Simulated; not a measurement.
**Charge state +1 of V_Li in LiTaF6 (R-3)**

Aim: the structure, spin and electronic states of V_Li in LiTaF6 (R-3) with charge +1. The model is a cell of 64 host atoms with 1 Li taken out.

Method: plane-wave PAW DFT, PBEsol; relaxation and single points of a defect supercell at fixed charge in a uniform background.

Most raw output is cut from this account.

### Step 1. The structure

The cell holds 63 atoms: 7 Li, 8 Ta and 48 F. Its edges and angles: a = 11.134 Å, b = 11.134 Å, c = 11.134 Å, α = 60.0°, β = 60.0°, γ = 60.0°. It derives from LiTaF6 (space group R-3). Nearest the centre at fractional (0.250, 0.750, 0.750): F30 at 2.03 Å, F31 at 2.03 Å, F28 at 2.03 Å, F29 at 2.03 Å, F26 at 2.03 Å, F27 at 2.03 Å, Ta49 at 3.94 Å, Ta2 at 3.94 Å. The cell carries charge +1.

Coordinates:

```xyz
63
Lattice="5.5634 3.2120 9.0934 -5.5634 3.2120 9.0934 0.0000 -6.4240 9.0934" Properties=species:S:1:pos:R:3 pbc="T T T"
Li    0.0000    0.0000    6.8200
Ta    0.0000    0.0000    0.0000
F     1.4170   -0.8578    7.9924
F    -1.4514   -0.7983    7.9924
F     0.0343    1.6561    7.9924
F    -1.4170    0.8578    5.6477
F     1.4514    0.7983    5.6477
F    -0.0343   -1.6561    5.6477
Li    0.0000   -3.2120   11.3667
Ta    0.0000   -3.2120    4.5467
F     1.4170   -4.0698   12.5391
F    -1.4514   -4.0103   12.5391
F     0.0343   -1.5559   12.5391
F    -1.4170   -2.3542   10.1944
F     1.4514   -2.4137   10.1944
F    -0.0343   -4.8681   10.1944
Li   -2.7817    1.6060   11.3667
Ta   -2.7817    1.6060    4.5467
F    -1.3646    0.7482   12.5391
F    -4.2331    0.8077   12.5391
F    -2.7474    3.2621   12.5391
F    -4.1987    2.4638   10.1944
F    -1.3303    2.4043   10.1944
F    -2.8160   -0.0501   10.1944
Ta   -2.7817   -1.6060    9.0934
F    -1.3646   -2.4638   17.0858
F    -4.2331   -2.4043   17.0858
F    -2.7474    0.0501   17.0858
F    -4.1987   -0.7482   14.7411
F    -1.3303   -0.8077   14.7411
F    -2.8160   -3.2621   14.7411
Li    2.7817    1.6060   11.3667
Ta    2.7817    1.6060    4.5467
F     4.1987    0.7482   12.5391
F     1.3303    0.8077   12.5391
F     2.8160    3.2621   12.5391
F     1.3646    2.4638   10.1944
F     4.2331    2.4043   10.1944
F     2.7474   -0.0501   10.1944
Li    2.7817   -1.6060   15.9134
Ta    2.7817   -1.6060    9.0934
F     4.1987   -2.4638   17.0858
F     1.3303   -2.4043   17.0858
F     2.8160    0.0501   17.0858
F     1.3646   -0.7482   14.7411
F     4.2331   -0.8077   14.7411
F     2.7474   -3.2621   14.7411
Li    0.0000    3.2120   15.9134
Ta    0.0000    3.2120    9.0934
F     1.4170    2.3542   17.0858
F    -1.4514    2.4137   17.0858
F     0.0343    4.8681   17.0858
F    -1.4170    4.0698   14.7411
F     1.4514    4.0103   14.7411
F    -0.0343    1.5559   14.7411
Li    0.0000    0.0000   20.4601
Ta    0.0000    0.0000   13.6401
F     1.4170   -0.8578   21.6325
F    -1.4514   -0.7983   21.6325
F     0.0343    1.6561   21.6325
F    -1.4170    0.8578   19.2878
F     1.4514    0.7983   19.2878
F    -0.0343   -1.6561   19.2878
```

Known beforehand: the electronic dielectric constant, 2.05, and the static one, 6.02, computed on the host (DFPT, PBEsol).

The cell's shortest repeat is 11.1 Å.

The run is spin-polarised, with the moment locked to 2 μB.

### Step 2. Relaxation, PBEsol

Each atom starts 0.05 Å or so off its site in a random direction: a symmetric start keeps its symmetry, and would miss off-centre moves and Jahn–Teller distortions. Forces are taken at the zone centre alone. The cell holds 1 electron fewer than the neutral one, with a uniform background that keeps it neutral on the whole. The moment is locked at 2 μB to get this spin state; other moments, where tried, are runs of their own.

qp1_M2.relax/input.yaml

```yaml
crystal:
  lattice:
    - [2.78168807, 1.60600837, 4.54669953]
    - [-2.78168807, 1.60600837, 4.54669953]
    - [0.0, -3.21201669, 4.54669955]
  atoms:
    - { symbol: Li, position: [0.5, 0.5, 0.5] }
    - { symbol: Ta, position: [0.0, 0.0, 0.0] }
    - { symbol: F, position: [0.75164076, 0.24222292, 0.76398312] }
    - { symbol: F, position: [0.24222292, 0.76398312, 0.75164076] }
    - { symbol: F, position: [0.76398312, 0.75164076, 0.24222292] }
    - { symbol: F, position: [0.24835924, 0.75777708, 0.23601688] }
    - { symbol: F, position: [0.75777708, 0.23601688, 0.24835924] }
    - { symbol: F, position: [0.23601688, 0.24835924, 0.75777708] }
  supercell: [2, 2, 2]
  defects: [{ vacancy: 24 }]
total_charge: 1
basis:
  ecutwfc: 420
  xc_grid: 2
hamiltonian:
  xc: pbesol
kpoints:
  mp_grid: { grid: [1, 1, 1] }
magnetization:
  spin_polarized: true
  initial_magnetization: 2
  spin_locking: { lock_magnetization: hard }
scf:
  occupations: { method: fixed }
  max_iter: 100
output:
  forces: true
  charged_corrections: { epsilon: 2.05, static_epsilon: 6.02 }
relax:
  f_tol: 0.02
  max_steps: 80
  random_displacement: { amplitude: 0.05, seed: 4431 }
checkpoint:
  write: "../qp1_M2.relax.run"
  compress: false
  write_wavefunctions: true
  write_every: 100000
```

On the command line:

```sh
> dft run input.yaml --threads 4 --pin off --max-ram 6594MiB --backend cpu --events-out ev --progress --plain --runs-dir out
```

It took 4.9 min on 4 threads of Arm Neoverse V2, shared host; peak memory 1.9 GiB; 19 min of CPU time.

Step by step:

```csv
step,energy less that of the first step (eV),largest force component (eV/Å)
1,0.0000,2.2269
2,-0.7980,0.9520
3,-0.9632,0.1047
4,-0.9706,0.0257
5,-0.9710,0.0065
```

The atoms that moved most (Å, from the sites as typed, ahead of the random displacement, the mean shift of all atoms taken out):

```csv
atom,dx,dy,dz,length
F43,0.024,-0.016,0.013,0.031
F63,0.025,-0.007,0.015,0.030
F46,-0.022,0.016,-0.011,0.030
F12,0.009,-0.025,-0.012,0.030
F6,-0.005,-0.027,-0.008,0.029
F52,-0.026,-0.010,0.010,0.029
F26,0.020,-0.012,0.016,0.028
F55,0.024,0.010,-0.010,0.028
```

The largest force component ends at 0.0065 eV/Å, within the tolerance of 0.02 eV/Å. The energy fell by 0.97 eV, counted from the randomly displaced start.

The atoms nearest to the centre after the run:

```csv
atom,distance (Å)
F31,2.052
F26,2.053
F27,2.054
F30,2.054
F28,2.058
F29,2.061
Ta18,3.926
Ta49,3.927
Ta2,3.928
Ta57,3.929
Ta41,3.932
Ta10,3.935
```

### Step 3. Levels and charges at this geometry

The relaxed structure is kept and the sampling changed to a 2×2×2 shifted mesh. This run also reports how far each state near the gap is spread, and the spin density at the nuclei.

The sampling is now a 2×2×2 shifted mesh.

qp1_M2.point/input.yaml

```yaml
crystal:
  checkpoint: "../qp1_M2.relax.run"
  host: checkpoint
total_charge: 1
basis:
  ecutwfc: 420
  xc_grid: 2
hamiltonian:
  xc: pbesol
kpoints:
  mp_grid: { grid: [2, 2, 2], shift: [0.5, 0.5, 0.5] }
magnetization:
  spin_polarized: true
  initial_magnetization: 2
  spin_locking: { lock_magnetization: hard }
scf:
  occupations: { method: fermi_dirac, width: 0.01 }
  max_iter: 100
output:
  forces: true
  eigenvalues: true
  charged_corrections:
    epsilon: 2.05
    static_epsilon: 6.02
    defect_position: [0.25, 0.75, 0.75]
  eigenstates: { localisation: true }
  populations: true
  efg: {}
checkpoint:
  read: "../qp1_M2.relax.run"
  write: "../qp1_M2.point.run"
  compress: false
  write_wavefunctions: false
  write_every: 100000
```

The job ended after 4.1 min (4 threads; peak memory 5.5 GiB; 15 min of CPU time).

Under PBEsol at a 2×2×2 shifted mesh the largest force component on this structure is 0.03 eV/Å.

States next to the filling edge at the first k-point, on the run's own zero (eigenstates.tsv). The participation number counts the atoms that a state is spread over, of 63; bands count from 0.

```csv
spin,band,energy (eV),occupation,participation,largest share on,share
down,222,-1.284,1.00,26.4,F26,0.08
down,223,-1.284,1.00,26.3,F30,0.09
down,224,-1.253,1.00,35.7,F30,0.05
down,225,-1.194,0.80,24.1,F44,0.07
down,226,-1.194,0.80,24.3,F50,0.06
down,227,-1.190,0.72,29.8,F59,0.05
down,228,-1.115,0.00,23.9,F29,0.07
down,229,-1.115,0.00,24.6,F30,0.08
down,230,-1.111,0.00,30.7,F30,0.05
down,231,5.212,0.00,18.0,Ta25,0.11
down,232,5.222,0.00,14.3,Ta25,0.12
up,225,-1.259,1.00,25.6,F28,0.06
up,226,-1.259,1.00,25.8,F27,0.07
up,227,-1.256,1.00,36.0,F27,0.04
up,228,-1.241,1.00,23.6,F4,0.07
up,229,-1.241,1.00,23.7,F44,0.07
up,230,-1.235,1.00,33.1,F11,0.04
up,231,5.209,0.00,18.0,Ta25,0.11
up,232,5.219,0.00,14.3,Ta25,0.12
up,233,5.219,0.00,14.1,Ta2,0.12
up,234,5.228,0.00,15.8,Ta18,0.10
up,235,5.277,0.00,15.0,Ta57,0.11
```

Löwdin populations of the atoms near the centre, and their excess over far atoms of the same element, which can also hold differences between inequivalent host sites (the log counts sites from 0):

```csv
atom,distance from the centre (Å),electrons,excess
F31,2.05,7.317,-0.102
F26,2.05,7.317,-0.102
F27,2.05,7.317,-0.102
F30,2.05,7.317,-0.102
F28,2.06,7.317,-0.102
F29,2.06,7.317,-0.102
Ta18,3.93,10.907,0.001
Ta49,3.93,10.907,0.001
```

The largest moments in the atoms' spheres: F30 0.08, F27 0.08, F28 0.08, F31 0.08, F29 0.08, F26 0.08 μB.

Contact couplings A = (2/3) μ0 ge μB gN μN ρs / (2S h), for each element's most abundant magnetic isotope:

```csv
atom,isotope,distance from the centre (Å),contact spin density (e/Å³),A (MHz)
Ta2,181Ta,3.93,-0.304,-12.2
Ta57,181Ta,3.93,-0.304,-12.2
Ta18,181Ta,3.93,-0.304,-12.2
Ta41,181Ta,3.93,-0.304,-12.2
Ta49,181Ta,3.93,-0.304,-12.2
Ta10,181Ta,3.94,-0.304,-12.2
Ta25,181Ta,6.81,-0.109,-4.4
Ta33,181Ta,6.81,-0.109,-4.4
F30,19F,2.05,0.00975,3.0
F28,19F,2.06,0.00973,3.0
```

### Step 4. A twin run

The first relaxation is repeated from another random start, with a change in its input.

qp1_M2.try1/input.yaml

```yaml
crystal:
  lattice:
    - [2.78168807, 1.60600837, 4.54669953]
    - [-2.78168807, 1.60600837, 4.54669953]
    - [0.0, -3.21201669, 4.54669955]
  atoms:
    - { symbol: Li, position: [0.5, 0.5, 0.5] }
    - { symbol: Ta, position: [0.0, 0.0, 0.0] }
    - { symbol: F, position: [0.75164076, 0.24222292, 0.76398312] }
    - { symbol: F, position: [0.24222292, 0.76398312, 0.75164076] }
    - { symbol: F, position: [0.76398312, 0.75164076, 0.24222292] }
    - { symbol: F, position: [0.24835924, 0.75777708, 0.23601688] }
    - { symbol: F, position: [0.75777708, 0.23601688, 0.24835924] }
    - { symbol: F, position: [0.23601688, 0.24835924, 0.75777708] }
  supercell: [2, 2, 2]
  defects: [{ vacancy: 24 }]
total_charge: 1
basis:
  ecutwfc: 420
  xc_grid: 2
hamiltonian:
  xc: pbesol
kpoints:
  mp_grid: { grid: [1, 1, 1] }
magnetization:
  spin_polarized: true
  initial_magnetization: 2
  spin_locking: { lock_magnetization: hard }
scf:
  occupations: { method: fixed }
  max_iter: 100
output:
  forces: true
  charged_corrections:
    epsilon: 2.05
    static_epsilon: 6.02
    defect_position: [0.25, 0.75, 0.75]
relax:
  f_tol: 0.02
  max_steps: 40
  random_displacement: { amplitude: 0.2, seed: 4529 }
```

Elapsed: 87 s, on 4 threads; peak memory 1.6 GiB.

Residual by cycle:

cycle, log10 residual and a bar from the least value:
```
        1        2.0 ##############################
       10        0.7 ###################
       19       -0.1 #############
       28        0.2 ###############
       37       -0.9 ######
       46       -0.9 ######
       55        0.3 ###############
       64       -1.3 ###
       73       -1.5 #
       82        0.3 ################
       91       -1.7 
      100        0.2 ###############
```

After 100 cycles the residual stands at 1.6, against 0.090 at cycle 51 and a least value of 0.012. The cap of 100 cycles in the input ended the loop.

The program's message: “Error: did not converge after 100 iterations: dr2 = 1.62e0 (threshold 1.00e-5), under the density mixer `msr1`, which `scf.mixing.algorithm: auto` chose by the deck's other keys (a typed `msr1` with ` …”

What was changed: another random start.

From the caveats of place-levels on the PBEsol run of this state at a 2×2×2 shifted mesh, each cut to its opening words:

- charge +1 (2 μB): how wide its charge is, is not read beside other atoms or cores, and a band state would take no correction
- charge +1 (2 μB): a band-filling correction moves a carrier to the host's band edge, which changes its energy by -0.218 eV

### Step 5. Results

| Item | Value |
| --- | --- |
| charge | +1 |
| total moment | 2.00 μB, locked in the input |
| energy gained in the first finished relaxation of this state as set up | 0.97 eV, from the randomly displaced start |
| largest displacement from the ideal sites | 0.03 Å |
| atoms nearest to the centre | F 2.05, F 2.05, F 2.05, F 2.05, F 2.06, F 2.06 Å |
| states at the filling edge | filled in part |
| largest moment in an atom's sphere | 0.08 μB on F30; 5 others come within a tenth of that |

**Reading.** At charge +1 the cell relaxes by 0.97 eV from its start (a figure that depends in part on that start) in its first finished relaxation; after the last one (PBEsol) atoms stand up to 0.03 Å from the ideal sites. place-levels (PBEsol) holds charge +1 at 2 μB (lowest) and 0 μB (0.03 eV over the lowest), and puts (+1/0) at 0.00 eV (with band filling) above the valence top, with a gap of 6.35 eV. The energy fell by 0.971 eV from the randomly displaced start; against the sites as typed, F43 ends farthest off, by 0.03 Å, once the mean shift is taken out. Under PBEsol at a 2×2×2 shifted mesh, some levels at the filling edge are filled in part, under a smearing of 0.01 eV. Under PBEsol at a 2×2×2 shifted mesh, the place-levels run that reads this state adds a band-filling term of -0.22 eV, which it does where it finds carriers beyond a band edge of the host. Under PBEsol the spin or a carrier reads as spread out; as far as it is, those hyperfine couplings shrink as the cell grows and aren't those of a centre alone. Limits: PBEsol makes the gap too small and tends to spread out bound carriers; spin–orbit coupling, which can matter with heavy atoms, is left out.

[Logs are printed without paths, hosts, clocks, repeated set-up lines and the standing remarks that a program may print on its own settings, such as how far it seeks lower states.]

[Hosts, paths, dates, database ids (printed as entryN), source tags and the programs' standing remarks are cut or masked in the printed files.]

[A defect's name tells the site on which it was built; relaxed atoms can leave that site.]

[For some hosts the program warned that the k-mesh of the response run may be too coarse for force constants and the static dielectric constant; such warnings are not shown here.]
